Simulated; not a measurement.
## Zn_Si in Si3N4 (P6_3/m), charge 0

One charge state (0) of a substitutional impurity in Si3N4 (P6_3/m), run in a cell of 126 host atoms with 1 Si taken out and 1 Zn put in.

Program: an electronic-structure code. Level of theory: plane-wave PAW DFT, PBEsol; relaxation and single points of a defect supercell. Results are calculated unless marked as measured.

## Step 1: The starting structure

The cell holds 126 atoms: 53 Si, 72 N and 1 Zn. Cell: a = 13.206 Å, b = 13.206 Å, c = 8.731 Å, α = 90.0°, β = 90.0°, γ = 120.0°. It derives from Si3N4 (space group P6_3/m). Nearest the centre at fractional (0.353, 0.473, 0.583): Zn44 at 0.00 Å, N62 at 1.73 Å, N113 at 1.74 Å, N71 at 1.74 Å, N67 at 1.74 Å, Si86 at 2.91 Å, Si2 at 2.91 Å, Si56 at 3.00 Å.

The host's dielectric constants go in as inputs: (4.29, 4.29, 4.37) for the electrons alone, (8.29, 8.29, 8.25) with the ions, from a response run on this crystal (DFPT, PBEsol) at that run's own cell.

The cell's shortest repeat is 8.7 Å.

Spin is on, and the cell's moment is fixed at 2 μB.

## Step 2: Relaxation, PBEsol

Each atom starts 0.05 Å or so off its site in a random direction: a symmetric start keeps its symmetry, and would miss off-centre moves and Jahn–Teller distortions. Forces are taken at one point at (¼, ¼, ¼). The moment is locked at 2 μB to get this spin state; other moments, where tried, are runs of their own.

Contents of q0_M2.relax/input.yaml:

```yaml
crystal:
  lattice:
    - [11.43668588, 6.60297367, 0.0]
    - [-11.43668588, 6.60297367, 0.0]
    - [0.0, 0.0, 2.91025578]
  atoms:
    - { symbol: Si, position: [0.01950046, 0.80655545, 0.75] }
    - { symbol: Si, position: [0.3528338, 0.47322211, 0.75] }
    - { symbol: Si, position: [0.68616713, 0.13988878, 0.75] }
    - { symbol: Si, position: [0.21294502, 0.01950046, 0.25] }
    - { symbol: Si, position: [0.54627835, 0.68616713, 0.25] }
    - { symbol: Si, position: [0.87961168, 0.3528338, 0.25] }
    - { symbol: Si, position: [0.13988878, 0.45372165, 0.25] }
    - { symbol: Si, position: [0.47322211, 0.12038832, 0.25] }
    - { symbol: Si, position: [0.80655545, 0.78705498, 0.25] }
    - { symbol: Si, position: [0.19344455, 0.21294502, 0.75] }
    - { symbol: Si, position: [0.52677789, 0.87961168, 0.75] }
    - { symbol: Si, position: [0.86011122, 0.54627835, 0.75] }
    - { symbol: Si, position: [0.12038832, 0.6471662, 0.75] }
    - { symbol: Si, position: [0.45372165, 0.31383287, 0.75] }
    - { symbol: Si, position: [0.78705498, 0.98049954, 0.75] }
    - { symbol: Si, position: [0.31383287, 0.86011122, 0.25] }
    - { symbol: Si, position: [0.6471662, 0.52677789, 0.25] }
    - { symbol: Si, position: [0.98049954, 0.19344455, 0.25] }
    - { symbol: "N", position: [0.0, 0.66666667, 0.75] }
    - { symbol: "N", position: [0.33333333, 0.33333333, 0.75] }
    - { symbol: "N", position: [0.66666667, 0.0, 0.75] }
    - { symbol: "N", position: [0.0, 0.33333333, 0.25] }
    - { symbol: "N", position: [0.33333333, 0.0, 0.25] }
    - { symbol: "N", position: [0.66666667, 0.66666667, 0.25] }
    - { symbol: "N", position: [0.21345843, 0.45653274, 0.75] }
    - { symbol: "N", position: [0.54679176, 0.12319941, 0.75] }
    - { symbol: "N", position: [0.8801251, 0.78986608, 0.75] }
    - { symbol: "N", position: [0.09025902, 0.8801251, 0.25] }
    - { symbol: "N", position: [0.42359235, 0.54679176, 0.25] }
    - { symbol: "N", position: [0.75692569, 0.21345843, 0.25] }
    - { symbol: "N", position: [0.12319941, 0.57640765, 0.25] }
    - { symbol: "N", position: [0.45653274, 0.24307431, 0.25] }
    - { symbol: "N", position: [0.78986608, 0.90974098, 0.25] }
    - { symbol: "N", position: [0.21013392, 0.09025902, 0.75] }
    - { symbol: "N", position: [0.54346726, 0.75692569, 0.75] }
    - { symbol: "N", position: [0.87680059, 0.42359235, 0.75] }
    - { symbol: "N", position: [0.1198749, 0.21013392, 0.25] }
    - { symbol: "N", position: [0.45320824, 0.87680059, 0.25] }
    - { symbol: "N", position: [0.78654157, 0.54346726, 0.25] }
    - { symbol: "N", position: [0.24307431, 0.78654157, 0.75] }
    - { symbol: "N", position: [0.57640765, 0.45320824, 0.75] }
    - { symbol: "N", position: [0.90974098, 0.1198749, 0.75] }
  supercell: [1, 1, 3]
  defects: [{ substitution: { at: 43, symbol: Zn } }]
basis:
  ecutwfc: 420
  xc_grid: 2
hamiltonian:
  xc: pbesol
  pseudopotentials: { kind: paw, paw: { folder: soft_1 }, xc_functional: pbe }
kpoints:
  mp_grid: { grid: [1, 1, 1], shift: [0.25, 0.25, 0.25] }
magnetization:
  spin_polarized: true
  initial_magnetization: 2
  spin_locking: { lock_magnetization: hard }
scf:
  occupations: { method: fixed }
  max_iter: 100
output:
  forces: true
  charged_corrections: { epsilon: [4.29, 4.29, 4.37], static_epsilon: [8.29, 8.29, 8.25] }
relax:
  f_tol: 0.02
  max_steps: 80
  random_displacement: { amplitude: 0.05, seed: 6182 }
checkpoint:
  write: "../q0_M2.relax.run"
  compress: false
  write_wavefunctions: true
  write_every: 100000
```

Launch:

```bash
dft run input.yaml --threads 4 --pin off --max-ram 15073MiB --backend cpu --events-out ev --progress --plain --runs-dir out
```

Numbers of over 12 decimals in the logs are rounded to 6 here.

Log:

```text
[... repeated set-up lines and file paths are left out, and long positions are rounded to six places ...]
Engine: dft, aarch64-unknown-linux-gnu
Pseudopotentials: kind: paw
Pseudopotential: Si, paw, valence charge 4, recommended cutoff 420 eV (normal), soft_1/Si.paw
Pseudopotential: N, paw, valence charge 5, recommended cutoff 420 eV (normal), soft_1/N.paw
Pseudopotential: Zn, paw, valence charge 12, recommended cutoff 420 eV (normal), soft_1/Zn.paw
Functional definition: PBEsol
  exchange = pbesol_x
  correlation = pbesol_c
Crystal: 126 atoms, lattice volume = 1318.628 Å³
Basis set: ecut = 420 eV, 25805 PW (Γ), exchange–correlation on 180×180×120 points (8 copies of the dense FFT grid, shifted against one another)
Bands: 419, of which v1, the nominal top of the filled ones, is band 292 counted from 1 (291 counted from 0)
Symmetry: 1 space group operations
k-points: 1
Non-local potential: Si, projectors of the file, l = 0: 2, l = 1: 2, l = 2: 1
Non-local potential: N, projectors of the file, l = 0: 2, l = 1: 2, l = 2: 1
Non-local potential: Zn, projectors of the file, l = 0: 2, l = 1: 2, l = 2: 3, l = 3: 1
PAW form: soft (Blöchl's): semilocal exchange-correlation on the pseudo side does not see the compensation charge
PAW frozen core: Si, regenerated for the run's functional, and the local potential with it (the file was generated under x = pbe(κ = 0.804, μ = 0.219515), c = pbe(β = 0.066725))
PAW frozen core: N, regenerated for the run's functional, and the local potential with it (the file was generated under x = pbe(κ = 0.804, μ = 0.219515), c = pbe(β = 0.066725))
PAW frozen core: Zn, regenerated for the run's functional, and the local potential with it (the file was generated under x = pbe(κ = 0.804, μ = 0.219515), c = pbe(β = 0.066725))
PAW one-centre angular grid: Si, 110 points (default); XC on 64 Gauss nodes
PAW one-centre angular grid: N, 110 points (default); XC on 64 Gauss nodes
PAW one-centre angular grid: Zn, 590 points (default); XC on 64 Gauss nodes
Initial density: superposition of atomic densities (chi_scale 0.1, normalization cell, long waves kept (reshape's long-wave potential 0.30 eV rms))
Starting moments: Σ|m| = 2 μB on 126 of 126 sites
Initial wavefunctions: pseudopotential atomic-orbital guess
Functional: x = pbesol(κ = 0.804, μ = 0.123457), c = pbesol(β = 0.046)
SCF iter   1: F=—  HF=-63707.782961 eV  |F-HF|=—  |Δ(HF+E_count)|=         —  Δρ=7.42e-2 (↑7.42e-2 ↓7.33e-2)  dr2=3.15e2  dr2_m=1.87e-1  M=2.000 μB ∫|m|=2.029 μB  β_m=0.30  ethr=3.10e-3  ⟨swp⟩=7.0  Hψ=3324  notcnv=0  defer=244
preconditioner: auto → Resta (q_TF=auto, 2.382 Å⁻¹)  ε∞=3.6  [insulator: Δε(μ)=0.063 eV  Ē_g=15.330 eV  n_scr=282 (ndim 8)  ℏωp=24.7 eV  f_vac=0.011  ε∞_Penn≈3.6]
spin=Collinear: Resta preconditioning applied to the charge; magnetization (m = ρ↑ − ρ↓) channel mixes plain (no charge-response kernel on spin).
SCF iter   2: F=—  HF=-63633.942624 eV  |F-HF|=—  |Δ(HF+E_count)|=    7.38e1  Δρ=3.91e-2 (↑3.80e-2 ↓3.91e-2)  dr2=7.85e1  dr2_m=5.03e-1  M=2.000 μB ∫|m|=2.108 μB  β_m=0.43  ethr=3.10e-3  ⟨swp⟩=3.5  Hψ=1448  notcnv=0  defer=249
SCF iter   3: F=—  HF=-63613.793651 eV  |F-HF|=—  |Δ(HF+E_count)|=    2.01e1  Δρ=2.19e-2 (↑1.59e-2 ↓2.19e-2)  dr2=1.94e1  dr2_m=3.96e-1  M=2.000 μB ∫|m|=2.413 μB  β_m=0.43  ethr=3.10e-3  ⟨swp⟩=4.0  Hψ=1197  notcnv=0  defer=248
SCF iter   4: F=—  HF=-63611.720691 eV  |F-HF|=—  |Δ(HF+E_count)|=    2.07e0  Δρ=1.33e-2 (↑9.88e-3 ↓1.33e-2)  dr2=4.20e0  dr2_m=2.22e-1  M=2.000 μB ∫|m|=2.140 μB  β_m=0.58  ethr=3.10e-3  ⟨swp⟩=3.0  Hψ=871  notcnv=0  defer=248
SCF iter   5: F=—  HF=-63612.222175 eV  |F-HF|=—  |Δ(HF+E_count)|=   5.01e-1  Δρ=1.47e-2 (↑5.03e-3 ↓1.47e-2)  dr2=7.09e0  dr2_m=4.01e-1  M=2.000 μB ∫|m|=2.183 μB  β_m=0.45  ethr=7.19e-4  ⟨swp⟩=4.5  Hψ=1086  notcnv=0  defer=249
SCF iter   6: F=—  HF=-63611.338230 eV  |F-HF|=—  |Δ(HF+E_count)|=   8.84e-1  Δρ=7.86e-3 (↑1.70e-3 ↓7.86e-3)  dr2=1.37e0  dr2_m=1.52e-1  M=2.000 μB ∫|m|=2.145 μB  β_m=0.40  ethr=7.19e-4  ⟨swp⟩=2.5  Hψ=1302  notcnv=0  defer=250
SCF iter   7: F=—  HF=-63611.287076 eV  |F-HF|=—  |Δ(HF+E_count)|=   5.12e-2  Δρ=6.18e-3 (↑1.00e-3 ↓6.18e-3)  dr2=8.90e-1  dr2_m=1.09e-1  M=2.000 μB ∫|m|=2.150 μB  β_m=0.39  ethr=2.34e-4  ⟨swp⟩=2.5  Hψ=734  notcnv=0  defer=250
SCF iter   8: F=—  HF=-63611.296601 eV  |F-HF|=—  |Δ(HF+E_count)|=   9.53e-3  Δρ=6.31e-3 (↑7.93e-4 ↓6.31e-3)  dr2=1.00e0  dr2_m=1.12e-1  M=2.000 μB ∫|m|=2.155 μB  β_m=0.33  ethr=1.52e-4  ⟨swp⟩=2.5  Hψ=620  notcnv=0  defer=250
SCF iter   9: F=—  HF=-63611.272110 eV  |F-HF|=—  |Δ(HF+E_count)|=   2.45e-2  Δρ=4.59e-3 (↑6.20e-4 ↓4.59e-3)  dr2=5.09e-1  dr2_m=6.09e-2  M=2.000 μB ∫|m|=2.134 μB  β_m=0.46  ethr=1.52e-4  ⟨swp⟩=2.0  Hψ=596  notcnv=0  defer=250
SCF iter  10: F=—  HF=-63611.272727 eV  |F-HF|=—  |Δ(HF+E_count)|=   6.17e-4  Δρ=4.52e-3 (↑4.79e-4 ↓4.52e-3)  dr2=4.08e-1  dr2_m=6.11e-2  M=2.000 μB ∫|m|=2.130 μB  β_m=0.40  ethr=8.71e-5  ⟨swp⟩=2.5  Hψ=600  notcnv=0  defer=250
SCF iter  11: F=—  HF=-63611.273793 eV  |F-HF|=—  |Δ(HF+E_count)|=   1.07e-3  Δρ=3.67e-3 (↑2.62e-4 ↓3.67e-3)  dr2=2.80e-1  dr2_m=4.09e-2  M=2.000 μB ∫|m|=2.125 μB  β_m=0.52  ethr=6.99e-5  ⟨swp⟩=2.5  Hψ=597  notcnv=0  defer=250
SCF iter  12: F=—  HF=-63611.274388 eV  |F-HF|=—  |Δ(HF+E_count)|=   5.95e-4  Δρ=1.42e-3 (↑2.20e-4 ↓1.42e-3)  dr2=3.48e-2  dr2_m=5.98e-3  M=2.000 μB ∫|m|=2.110 μB  β_m=0.45  ethr=4.79e-5  ⟨swp⟩=1.5  Hψ=595  notcnv=0  defer=250
SCF iter  13: F=—  HF=-63611.277272 eV  |F-HF|=—  |Δ(HF+E_count)|=   2.88e-3  Δρ=3.29e-3 (↑1.14e-4 ↓3.29e-3)  dr2=2.17e-1  dr2_m=3.28e-2  M=2.000 μB ∫|m|=2.116 μB  β_m=0.46  ethr=5.96e-6  ⟨swp⟩=2.5  Hψ=995  notcnv=0  defer=250  recentre
SCF iter  14: F=—  HF=-63611.274880 eV  |F-HF|=—  |Δ(HF+E_count)|=   2.39e-3  Δρ=1.06e-3 (↑8.03e-5 ↓1.06e-3)  dr2=1.69e-2  dr2_m=3.42e-3  M=2.000 μB ∫|m|=2.111 μB  β_m=0.35  ethr=5.96e-6  ⟨swp⟩=2.0  Hψ=730  notcnv=0  defer=250
SCF iter  15: F=—  HF=-63611.276717 eV  |F-HF|=—  |Δ(HF+E_count)|=   1.84e-3  Δρ=1.99e-3 (↑1.25e-4 ↓1.99e-3)  dr2=8.16e-2  dr2_m=1.14e-2  M=2.000 μB ∫|m|=2.117 μB  β_m=0.34  ethr=2.89e-6  ⟨swp⟩=2.5  Hψ=1068  notcnv=0  defer=250  recentre
SCF iter  16: F=—  HF=-63611.275175 eV  |F-HF|=—  |Δ(HF+E_count)|=   1.54e-3  Δρ=6.40e-4 (↑3.46e-5 ↓6.40e-4)  dr2=4.40e-3  dr2_m=1.32e-3  M=2.000 μB ∫|m|=2.112 μB  β_m=0.33  ethr=2.89e-6  ⟨swp⟩=2.0  Hψ=603  notcnv=0  defer=250
SCF iter  17: F=—  HF=-63611.275012 eV  |F-HF|=—  |Δ(HF+E_count)|=   1.63e-4  Δρ=6.19e-4 (↑3.42e-5 ↓6.19e-4)  dr2=7.81e-3  dr2_m=1.19e-3  M=2.000 μB ∫|m|=2.113 μB  β_m=0.43  ethr=7.53e-7  ⟨swp⟩=2.0  Hψ=1002  notcnv=0  defer=250
[...]
[... the SCF cycles and remarks between the steps are left out from here to the last step ...]
relax step   2: F+E_penalty+E_count = -63615.27069445 eV  Δ(F+E_penalty+E_count) = -3.996e0 eV  max|allowed force component| = 3.142e0 eV/Å  Δτ_max = 0.0854 Å  (11 SCF iters, dr2 threshold 1.00e-4 eV, accepted)
relax step   3: F+E_penalty+E_count = -63617.31198290 eV  Δ(F+E_penalty+E_count) = -2.041e0 eV  max|allowed force component| = 1.086e0 eV/Å  Δτ_max = 0.2000 Å  (10 SCF iters, dr2 threshold 1.00e-4 eV, accepted)
relax step   4: F+E_penalty+E_count = -63617.44069546 eV  Δ(F+E_penalty+E_count) = -1.287e-1 eV  max|allowed force component| = 6.250e-1 eV/Å  Δτ_max = 0.2000 Å  (10 SCF iters, dr2 threshold 1.00e-4 eV, accepted)
relax step   5: F+E_penalty+E_count = -63617.47890178 eV  Δ(F+E_penalty+E_count) = -3.821e-2 eV  max|allowed force component| = 9.851e-2 eV/Å  Δτ_max = 0.0537 Å  (8 SCF iters, dr2 threshold 4.67e-5 eV, accepted)
relax step   6: F+E_penalty+E_count = -63617.48384858 eV  Δ(F+E_penalty+E_count) = -4.947e-3 eV  max|allowed force component| = 4.206e-2 eV/Å  Δτ_max = 0.0151 Å  (9 SCF iters, dr2 threshold 6.06e-7 eV, accepted)
SCF iter   1: F=—  HF=-63617.485175 eV  |F-HF|=—  |Δ(HF+E_count)|=         —  Δρ=2.17e-4 (↑1.71e-4 ↓2.17e-4)  dr2=1.86e-3  dr2_m=6.70e-5  M=2.000 μB ∫|m|=2.150 μB  β_m=0.30  ethr=2.25e-6  ⟨swp⟩=5.0  Hψ=1607  notcnv=0  defer=250
SCF iter   2: F=—  HF=-63617.484931 eV  |F-HF|=—  |Δ(HF+E_count)|=   2.45e-4  Δρ=1.45e-4 (↑1.24e-4 ↓1.45e-4)  dr2=6.56e-4  dr2_m=2.64e-5  M=2.000 μB ∫|m|=2.150 μB  β_m=0.36  ethr=3.19e-7  ⟨swp⟩=2.0  Hψ=856  notcnv=0  defer=250
SCF iter   3: F=—  HF=-63617.484843 eV  |F-HF|=—  |Δ(HF+E_count)|=   8.75e-5  Δρ=8.64e-5 (↑8.16e-5 ↓8.64e-5)  dr2=3.06e-4  dr2_m=6.89e-6  M=2.000 μB ∫|m|=2.150 μB  β_m=0.48  ethr=1.12e-7  ⟨swp⟩=2.0  Hψ=1040  notcnv=0  defer=244
SCF iter   4: F=—  HF=-63617.484790 eV  |F-HF|=—  |Δ(HF+E_count)|=   5.31e-5  Δρ=4.65e-5 (↑1.87e-5 ↓4.65e-5)  dr2=6.03e-5  dr2_m=5.13e-6  M=2.000 μB ∫|m|=2.150 μB  β_m=0.43  ethr=5.24e-8  ⟨swp⟩=2.0  Hψ=974  notcnv=0  defer=244
SCF iter   5: F=—  HF=-63617.484289 eV  |F-HF|=—  |Δ(HF+E_count)|=   5.01e-4  Δρ=1.28e-5 (↑9.44e-6 ↓1.28e-5)  dr2=4.40e-6  dr2_m=4.51e-7  M=2.000 μB ∫|m|=2.150 μB  β_m=0.55  ethr=1.03e-8  ⟨swp⟩=2.0  Hψ=1040  notcnv=0  defer=244
SCF iter   6: F=—  HF=-63617.484289 eV  |F-HF|=—  |Δ(HF+E_count)|=   5.42e-8  Δρ=6.90e-6 (↑3.87e-6 ↓6.90e-6)  dr2=1.16e-6  dr2_m=9.77e-8  M=2.000 μB ∫|m|=2.150 μB  β_m=0.54  ethr=7.54e-10  ⟨swp⟩=2.0  Hψ=1053  notcnv=0  defer=244
SCF iter   7: F=—  HF=-63617.484289 eV  |F-HF|=—  |Δ(HF+E_count)|=   5.96e-8  Δρ=2.03e-6 (↑1.49e-6 ↓2.03e-6)  dr2=1.37e-7  dr2_m=5.55e-9  M=2.000 μB ∫|m|=2.150 μB  β_m=0.52  ethr=1.98e-10  ⟨swp⟩=2.0  Hψ=997  notcnv=0  defer=244
iter 8 did not close the SCF: its close was put off for a magnetic moment that had not settled (scf_convergence_deferred on its scf_iter line)
SCF iter   8: F=-63617.484289 eV  HF=-63617.484289 eV  |F-HF|=1.50e-9  |Δ(HF+E_count)|=   5.78e-9  Δρ=9.90e-7 (↑7.29e-7 ↓9.90e-7)  dr2=3.30e-8  dr2_m=1.35e-9  M=2.000 μB ∫|m|=2.150 μB  β_m=0.63  ethr=1.71e-11  ⟨swp⟩=4.0  Hψ=2134  notcnv=0
SCF iter   9: F=-63617.484289 eV  HF=-63617.484289 eV  |F-HF|=9.23e-9  |Δ(HF+E_count)|=   1.24e-8  Δρ=6.86e-7 (↑3.59e-7 ↓6.86e-7)  dr2=1.73e-8  dr2_m=6.98e-10  M=2.000 μB ∫|m|=2.150 μB  ethr=5.66e-12  ⟨swp⟩=1.5  Hψ=1901  notcnv=0
SCF 7 converged in 9 iterations: F = -63617.484289 eV  dr2 = 1.73e-8
relax step   7: F+E_penalty+E_count = -63617.48428870 eV  Δ(F+E_penalty+E_count) = -4.401e-4 eV  max|allowed force component| = 1.796e-2 eV/Å  Δτ_max = 0.0056 Å  (9 SCF iters, accepted)
NSCF: frozen V_eff on 1 k-points
the band table was solved once a step of the walk had ended and its energy, with any forces and stress, was formed, with the checks that follow a solve (4372 applications of the Hamiltonian). They found nothing against the state; [...]
SCF converged after 9 iterations
Stability checked in part: among states of this total moment the steps that led to this state did not find it unstable. No probe was made; neither looks for a lower state of another moment (fixed_total_moment; see scf.lower_state_search)
Magnetization: 2.0000 μB (293.0000 up, 291.0000 down)
Absolute magnetization: 2.1537 μB (∫|ρ↑−ρ↓|, with the PAW one-centre terms)
Spin contamination: 0.0037 ħ² per cell (⟨S²⟩ above its minimum at these occupations)
Per-site moments (μB) at R_I (Å): [(-2.7205404781405265e-5, 0.712788), (0.000123049, 0.689915), (4.754789803275021e-5, 0.711705), [... 123 left out ...]
Free energy (F): -63617.484289 eV
Harris-Foulkes:  -63617.484289 eV  (|F-HF|=9.23e-9)
Internal energy: -63617.484289 eV  (E = F + TS)
E sigma→0 (E₀):  -63617.484289 eV
Fermi energy:    7.917539 (↑ 7.882557, ↓ 7.917539) eV
--- Per-component energies (eV) ---
  E_band       = 510.813164
  E_kinetic    = 12058.508030
  E_local      = -20638.413272  (includes V_loc(G=0)·N_el)
  E_nonlocal   = 4476.816448
  E_hartree    = 7382.121719
  E_xc         = -7396.214982
  E_vxc        = -8135.391647  (∫ρ·V_xc dr)
  E_paw        = -37156.895846  (= ΣΔE_a)
  E_vpaw       = -2015.015822  (= ΣTr[D̂ρ^β])
  E_aug_tail   = 0.064297  (compensation charges beyond the density's cutoff)
  E_ewald      = -22347.963871
  E_core_change = 4.493188  (= ΣΔE_core)
  E_smearing   = -0.000000  (= −TS)
  E_closure    = 0.000000  (closes the sum)
  Σ components = -63617.484289   (vs F -63617.484289, Δ=0.00e0)
--- Forces (eV/Å), atoms counted from 1 ---
  atom   1  Si    -0.01139651     0.00186373    -0.00004768
  atom   2  Si     0.00138566     0.01440708     0.01002914
  [... 41 atoms left out ...]
  atom  44  Zn    -0.00770056     0.00836618    -0.00492975
  [... 7 atoms left out ...]
  atom  52  Si     0.00752967    -0.00867310    -0.00129907
  [... 3 atoms left out ...]
  atom  56  Si     0.00326860     0.01185293     0.00038993
  [... 5 atoms left out ...]
  atom  62  N     -0.00225484    -0.01796077    -0.00071341
  [... 4 atoms left out ...]
  atom  67  N      0.00579272    -0.00101337    -0.00098042
  [... 3 atoms left out ...]
  atom  71  N     -0.00871301    -0.00739735    -0.00898464
  [... 14 atoms left out ...]
  atom  86  Si     0.00607521     0.00724744    -0.00118067
  [... 2 atoms left out ...]
  atom  89  Si     0.01194241    -0.00443726    -0.00777065
  [... 23 atoms left out ...]
  atom 113  N     -0.00772337     0.00073630     0.00580196
  [... 13 atoms left out ...]
  max |Σ_I F_I| component: 2.14e-5 eV/Å
--- Band table (eV) ---
  k-point 0 ↑: bands = ["-9.8742", "-9.7316", "-9.6382", "-9.2392", [... 411 left out ...] "17.1945", "17.2131", "17.2299", "17.2543"]
  k-point 0 ↓: bands = ["-9.8600", "-9.7216", "-9.6121", "-9.2239", [... 411 left out ...] "17.2075", "17.2252", "17.2398", "17.2630"]
--- Relaxed structure (7 steps of the walk, 7 accepted, 0 SCFs on fresh bases) ---
  F+E_penalty+E_count = -63617.48428870 eV   max|allowed force component| = 1.796e-2 eV/Å
  atoms:
    - { symbol: Si, position: [0.019067, 0.805991, 0.248956] }
    - { symbol: Si, position: [0.352848, 0.475866, 0.250337] }
    [... 41 atoms left out ...]
    - { symbol: Zn, position: [0.355601, 0.475708, 0.583119] }
    [... 7 atoms left out ...]
    - { symbol: Si, position: [0.189479, 0.206020, 0.583308] }
    [... 3 atoms left out ...]
    - { symbol: Si, position: [0.457427, 0.312109, 0.583426] }
    [... 5 atoms left out ...]
    - { symbol: N, position: [0.331253, 0.319573, 0.583376] }
    [... 4 atoms left out ...]
    - { symbol: N, position: [0.198444, 0.449257, 0.583052] }
    [... 3 atoms left out ...]
    - { symbol: N, position: [0.431783, 0.553541, 0.400891] }
    [... 14 atoms left out ...]
    - { symbol: Si, position: [0.352891, 0.475788, 0.915966] }
    [... 2 atoms left out ...]
    - { symbol: Si, position: [0.548964, 0.688866, 0.752309] }
    [... 23 atoms left out ...]
    - { symbol: N, position: [0.432128, 0.553297, 0.765344] }
    [... 13 atoms left out ...]
```

It took 9.7 min on 4 threads of Arm Neoverse V1, shared host; peak memory 5.7 GiB.

Step by step:

```csv
step,energy less that of the first step (eV),largest force component (eV/Å)
1,0.0000,5.3602
2,-3.9958,3.1416
3,-6.0371,1.0861
4,-6.1658,0.6250
5,-6.2040,0.0985
6,-6.2089,0.0421
7,-6.2094,0.0180
```

The atoms that moved most (Å, from the sites as typed, ahead of the random displacement):

```csv
atom,dx,dy,dz,length
N67,-0.088,-0.147,-0.001,0.171
N62,0.134,-0.104,0.002,0.170
N113,0.023,0.100,0.135,0.170
N71,0.017,0.099,-0.136,0.169
N76,0.013,-0.098,-0.001,0.098
Si52,0.034,-0.072,0.001,0.079
N35,0.005,0.075,-0.019,0.078
N119,0.004,0.073,0.018,0.076
```

The largest force component ends at 0.0180 eV/Å, within the tolerance of 0.02 eV/Å. The energy fell by 6.21 eV, counted from the randomly displaced start.

Neighbours of Zn44 at the end:

```csv
atom,distance (Å)
N71,1.888
N113,1.889
N62,1.921
N67,1.925
Si2,2.906
Si86,2.906
Si56,3.063
Si47,3.071
Si89,3.072
N83,3.092
Si52,3.112
Si91,3.119
Si49,3.119
```

[end of part 1 of 2]

[Logs are printed without paths, hosts, clocks, repeated set-up lines and the standing remarks that a program may print on its own settings, such as how far it seeks lower states.]

[Hosts, paths, dates, database ids (printed as entryN), source tags and the programs' standing remarks are cut or masked in the printed files.]

[A defect's name tells the site on which it was built; relaxed atoms can leave that site.]

[For some hosts the program warned that the k-mesh of the response run may be too coarse for force constants and the static dielectric constant; such warnings are not shown here.]
